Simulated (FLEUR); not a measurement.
## TiAu: energy against a fixed spin moment

Wanted: E(M) for TiAu, with its minima.

Main program and level: FLEUR MaX-R8.1; PBE; all-electron FLAPW, Dirac cores, scalar-relativistic bands.

Report form: the programs' logs are mostly left out.

### 1. The starting structure

The structure is cubic, space group Pm-3m (No. 221). The conventional cell has a = 3.254 Å, b = 3.254 Å, c = 3.254 Å, α = 90.00°, β = 90.00°, γ = 90.00°. Nearest to Ti lie 8 Au at 2.82 Å. Au has 8 Ti at 2.82 Å nearest. Farther neighbours are not listed.

### 2. Unconstrained state

The free run tells which range of moments is worth scanning.

inpgen writes inp.xml from crystal.txt; cutoffs, mixing, functional, smearing and local orbitals are then set in the file. The k list default-1 (kpts.xml, not shown) is a Γ-centred 10×10×10 mesh; where the ranks do not divide the number of points, some are split in two of half the weight.

inp.xml reads:

```
<?xml version="1.0" encoding="UTF-8" standalone="no"?>
<fleurInput fleurInputVersion="0.39">
   <comment>
      TiAu
   </comment>
   <calculationSetup>
      <cutoffs Kmax="3.6" Gmax="10.8" GmaxXC="10.8" numbands="0"/>
      <scfLoop itmax="120" minDistance="0.00002" maxIterBroyd="15" imix="Anderson" alpha="0.05" precondParam="0.0" spinf="2.0" sdNocoIR="T"/>
      <coreElectrons ctail="T" frcor="F" kcrel="0" coretail_lmax="0"/>
      <xcFunctional name="pbe" relativisticCorrections="F"/>
      <magnetism jspins="2"/>
      <soc l_soc="F" theta="0.0" phi="0.0" spav="F"/>
      <expertModes spex="0" secvar="F"/>
      <geometryOptimization l_f="F" forcealpha="1.0" forcemix="BFGS" epsdisp="0.00001" epsforce="0.00001"/>
      <ldaU l_linMix="F" mixParam="0.05" spinf="1.0"/>
   </calculationSetup>
   <cell>
      <bzIntegration valenceElectrons="29.0" mode="hist" fermiSmearingEnergy="0.00183747">
         <kPointListSelection listName="default-1"/>
         <xi:include xmlns:xi="http://www.w3.org/2001/XInclude" href="kpts.xml"> </xi:include>
      </bzIntegration>
      <xi:include xmlns:xi="http://www.w3.org/2001/XInclude" href="sym.xml"> </xi:include>
      <bulkLattice scale="1.0">
         <bravaisMatrix>
            <row-1>    6.1491688094483994     0.0000000000000000     0.0000000000000000</row-1>
            <row-2>    0.0000000000000000     6.1491688094483994     0.0000000000000000</row-2>
            <row-3>    0.0000000000000000     0.0000000000000000     6.1491688094483994</row-3>
         </bravaisMatrix>
      </bulkLattice>
   </cell>
   <atomSpecies>
      <species name="Titanium (1.001" element="Ti" atomicNumber="22">
         <mtSphere radius="2.6" gridPoints="859" logIncrement="0.014"/>
         <atomicCutoffs lmax="10" lnonsphr="8"/>
         <electronConfig flipSpins="F">
            <coreConfig>(1s1/2) (2s1/2) (2p1/2) (2p3/2)</coreConfig>
            <valenceConfig>(3s1/2) (3p1/2) (3p3/2) (4s1/2) (3d3/2) (3d5/2)</valenceConfig>
            <stateOccupation state="(3d3/2)" spinUp="0.4" spinDown="0.4"/>
            <stateOccupation state="(3d5/2)" spinUp="1.1005" spinDown="0.0995"/>
         </electronConfig>
         <energyParameters s="4" p="4" d="3" f="4"/>
         <lo type="SCLO" l="0" n="3" eDeriv="0"/>
         <lo type="SCLO" l="1" n="3" eDeriv="0"/>
      </species>
      <species name="Gold (Au)" element="Au" atomicNumber="79">
         <mtSphere radius="2.6" gridPoints="859" logIncrement="0.016"/>
         <atomicCutoffs lmax="10" lnonsphr="8"/>
         <electronConfig flipSpins="F">
            <coreConfig>(1s1/2) (2s1/2) (2p1/2) (2p3/2) (3s1/2) (3p1/2) (3p3/2) (4s1/2) (3d3/2) (3d5/2) (4p1/2) (4p3/2) (5s1/2) (4d3/2) (4d5/2) (4f5/2) (4f7/2)</coreConfig>
            <valenceConfig>(5p1/2) (5p3/2) (6s1/2) (5d3/2) (5d5/2)</valenceConfig>
            <stateOccupation state="(6s1/2)" spinUp="0.500000" spinDown="0.500000"/>
         </electronConfig>
         <energyParameters s="6" p="6" d="5" f="5"/>
         <lo type="SCLO" l="1" n="5" eDeriv="0"/>
      </species>
   </atomSpecies>
   <atomGroups>
      <atomGroup species="Titanium (1.001">
         <relPos label="                   1">1.000/2.000 1.000/2.000 1.000/2.000</relPos>
         <force calculate="T" relaxXYZ="TTT"/>
      </atomGroup>
      <atomGroup species="Gold (Au)">
         <relPos label="                   2">.0000000000 .0000000000 .0000000000</relPos>
         <force calculate="T" relaxXYZ="TTT"/>
      </atomGroup>
   </atomGroups>
   <output dos="F" band="F" slice="F">
      <bandDOS minEnergy="-.5*Htr" maxEnergy="0.5*Htr" sigma="0.015" storeEVData="T"/>
      <plotting iplot="0" polar="F">
         <plot TwoD="T" vec1="  1.0  0.0  0.0" vec2="  0.0  1.0  0.0" vec3="  0.0  0.0  1.0" zero="  0.0  0.0  0.0" file="plot"/>
      </plotting>
      <moessbauerParams electricFieldGradient="F" isomerShift="F" coreHyperfine="F" valenceHyperfine="F"/>
   </output>
</fleurInput>
```

crystal.txt reads:

```
TiAu
&input film=F cartesian=F /
3.25400000000  0.00000000000  0.00000000000
0.00000000000  3.25400000000  0.00000000000
0.00000000000  0.00000000000  3.25400000000
1.8897261246
1.0 1.0 1.0

2
22 0.50000000000  0.50000000000  0.50000000000 : 1.001
79 0.00000000000  0.00000000000  0.00000000000

&kpt div1=10 div2=10 div3=10 gamma=T /
```

Run with:

```
$ OMP_NUM_THREADS=1 inpgen -f crystal.txt > inpgen.log  # inp.xml is then edited as shown
$ OMP_NUM_THREADS=1 mpirun -n 4 fleur_MPI > fleur.log
```

Run time: 19 s. Hardware: 4 MPI ranks of AMD EPYC 9R14 (Zen 4), shared host; peak memory 0.27 GiB; 74 s of CPU time.

This step gave:

```yaml
free_energy: -541554.5636 eV
program_s_band_gap_on_this_mesh_in_a_metal_only_a_level_spacing: 0.01057 eV
magnetization: 1.056 μB
final_state: ferromagnetic
largest_moment: 0.8033 μB
```

After 27 cycles the largest moment stands at 0.803 μB.

### 3. No spin polarisation

Edit inp.xml of step 2 so:

```diff
@@ -10,3 +10,3 @@
       <xcFunctional name="pbe" relativisticCorrections="F"/>
-      <magnetism jspins="2"/>
+      <magnetism jspins="1"/>
       <soc l_soc="F" theta="0.0" phi="0.0" spav="F"/>
@@ -31,3 +31,3 @@
    <atomSpecies>
-      <species name="Titanium (1.001" element="Ti" atomicNumber="22">
+      <species name="Titanium (Ti)" element="Ti" atomicNumber="22">
          <mtSphere radius="2.6" gridPoints="859" logIncrement="0.014"/>
@@ -37,4 +37,4 @@
             <valenceConfig>(3s1/2) (3p1/2) (3p3/2) (4s1/2) (3d3/2) (3d5/2)</valenceConfig>
-            <stateOccupation state="(3d3/2)" spinUp="0.4" spinDown="0.4"/>
-            <stateOccupation state="(3d5/2)" spinUp="1.1005" spinDown="0.0995"/>
+            <stateOccupation state="(3d3/2)" spinUp="0.400000" spinDown="0.400000"/>
+            <stateOccupation state="(3d5/2)" spinUp="0.600000" spinDown="0.600000"/>
          </electronConfig>
@@ -57,3 +57,3 @@
    <atomGroups>
-      <atomGroup species="Titanium (1.001">
+      <atomGroup species="Titanium (Ti)">
          <relPos label="                   1">1.000/2.000 1.000/2.000 1.000/2.000</relPos>
```

Edit crystal.txt of step 2 so:

```diff
@@ -9,3 +9,3 @@
 2
-22 0.50000000000  0.50000000000  0.50000000000 : 1.001
+22 0.50000000000  0.50000000000  0.50000000000
 79 0.00000000000  0.00000000000  0.00000000000
```

Run time: 9.9 s. Hardware: 4 MPI ranks; peak memory 0.24 GiB; 38 s of CPU time.

Numbers from this step:

- free energy: -541554.5432 eV
- program's band gap on this mesh (in a metal only a level spacing): 0.02405 eV
- final state: non-magnetic (no spin polarisation)

Its energy lies +20.5 meV a cell from the free run's.

### 4. Moment fixed at 1.035 μB

Two Fermi energies hold the total moment; the run starts from the free run's density.

Edit inp.xml of step 3 so:

```diff
@@ -10,3 +10,3 @@
       <xcFunctional name="pbe" relativisticCorrections="F"/>
-      <magnetism jspins="1"/>
+      <magnetism jspins="2" fixed_moment="1.035"/>
       <soc l_soc="F" theta="0.0" phi="0.0" spav="F"/>
@@ -31,3 +31,3 @@
    <atomSpecies>
-      <species name="Titanium (Ti)" element="Ti" atomicNumber="22">
+      <species name="Titanium (1.001" element="Ti" atomicNumber="22">
          <mtSphere radius="2.6" gridPoints="859" logIncrement="0.014"/>
@@ -37,4 +37,4 @@
             <valenceConfig>(3s1/2) (3p1/2) (3p3/2) (4s1/2) (3d3/2) (3d5/2)</valenceConfig>
-            <stateOccupation state="(3d3/2)" spinUp="0.400000" spinDown="0.400000"/>
-            <stateOccupation state="(3d5/2)" spinUp="0.600000" spinDown="0.600000"/>
+            <stateOccupation state="(3d3/2)" spinUp="0.4" spinDown="0.4"/>
+            <stateOccupation state="(3d5/2)" spinUp="1.1005" spinDown="0.0995"/>
          </electronConfig>
@@ -57,3 +57,3 @@
    <atomGroups>
-      <atomGroup species="Titanium (Ti)">
+      <atomGroup species="Titanium (1.001">
          <relPos label="                   1">1.000/2.000 1.000/2.000 1.000/2.000</relPos>
```

Run with:

```
$ OMP_NUM_THREADS=1 mpirun -n 4 fleur_MPI > fleur.log
```

Wall time 9.8 s (4 MPI ranks); peak memory 0.26 GiB.

This step gave:

```
magnetization : 1.035 μB
```

Its energy lies -0.0 meV a cell from the free run's.

### 5. Moment fixed at 1.242 μB

Edit inp.xml of step 4 so:

```diff
@@ -10,3 +10,3 @@
       <xcFunctional name="pbe" relativisticCorrections="F"/>
-      <magnetism jspins="2" fixed_moment="1.035"/>
+      <magnetism jspins="2" fixed_moment="1.242"/>
       <soc l_soc="F" theta="0.0" phi="0.0" spav="F"/>
```

The job ended after 11 s (4 MPI ranks; peak memory 0.27 GiB; 43 s of CPU time).

This step gave:

| Quantity | Value |
| --- | --- |
| magnetization | 1.242 μB |

Its energy lies +3.8 meV a cell from the free run's.

### 6. Moment fixed at 0.828 μB

Edit inp.xml of step 5 so:

```diff
@@ -10,3 +10,3 @@
       <xcFunctional name="pbe" relativisticCorrections="F"/>
-      <magnetism jspins="2" fixed_moment="1.242"/>
+      <magnetism jspins="2" fixed_moment="0.828"/>
       <soc l_soc="F" theta="0.0" phi="0.0" spav="F"/>
```

The job ended after 13 s (4 MPI ranks; peak memory 0.26 GiB; 52 s of CPU time).

This step gave:

* magnetization: 0.828 μB

Its energy lies +2.6 meV a cell from the free run's.

### 7. E(M)

The other moments were run in the same way.

The energy over the lowest by total spin moment:

```
total spin moment (μB a cell)  energy over the lowest (meV a cell)
                        0.000                                 20.5
                        0.207                                 17.8
                        0.414                                 12.2
                        0.621                                 6.98
                        0.828                                 2.57
                        1.035                                    0
                        1.056                              0.00850
                        1.242                                 3.79
                        1.449                                 22.9
                        1.656                                 65.6
```

Table of moment, largest sphere moment by total spin moment:

```
total spin moment (μB a cell)  moment, largest sphere moment (μB)
                        0.000                                   0
                        0.207                               0.167
                        0.414                               0.328
                        0.621                               0.485
                        0.828                               0.638
                        1.035                               0.788
                        1.056                               0.803
                        1.242                               0.937
                        1.449                                1.08
                        1.656                                1.21
```

### 8. Results

```yaml
moment_of_the_free_run: 1.06 μB a cell
moment_of_the_lowest_point: 1.03 μB a cell
energy_of_the_spinless_run: 20.5 meV a cell over the lowest
```

What this shows: The lowest point lies 20.5 meV a cell under the spinless run, in free energy at a smearing of 0.05 eV. The point at zero is the spinless run. Opposed orders, which also have no total moment, were not run.

[Logs and program files are shortened in this print: banners, set-up blocks, solver, clock and traceback lines can be left out without a mark of their own.]

[Logs are printed without paths, hosts, clocks, repeated set-up lines and the standing remarks that a program may print on its own settings, such as how far it seeks lower states.]

[Hosts, paths, dates, database ids (printed as entryN), source tags and the programs' standing remarks are cut or masked in the printed files.]

[Where a cell is said to come from a database of computed structures, the database is the Materials Project.]
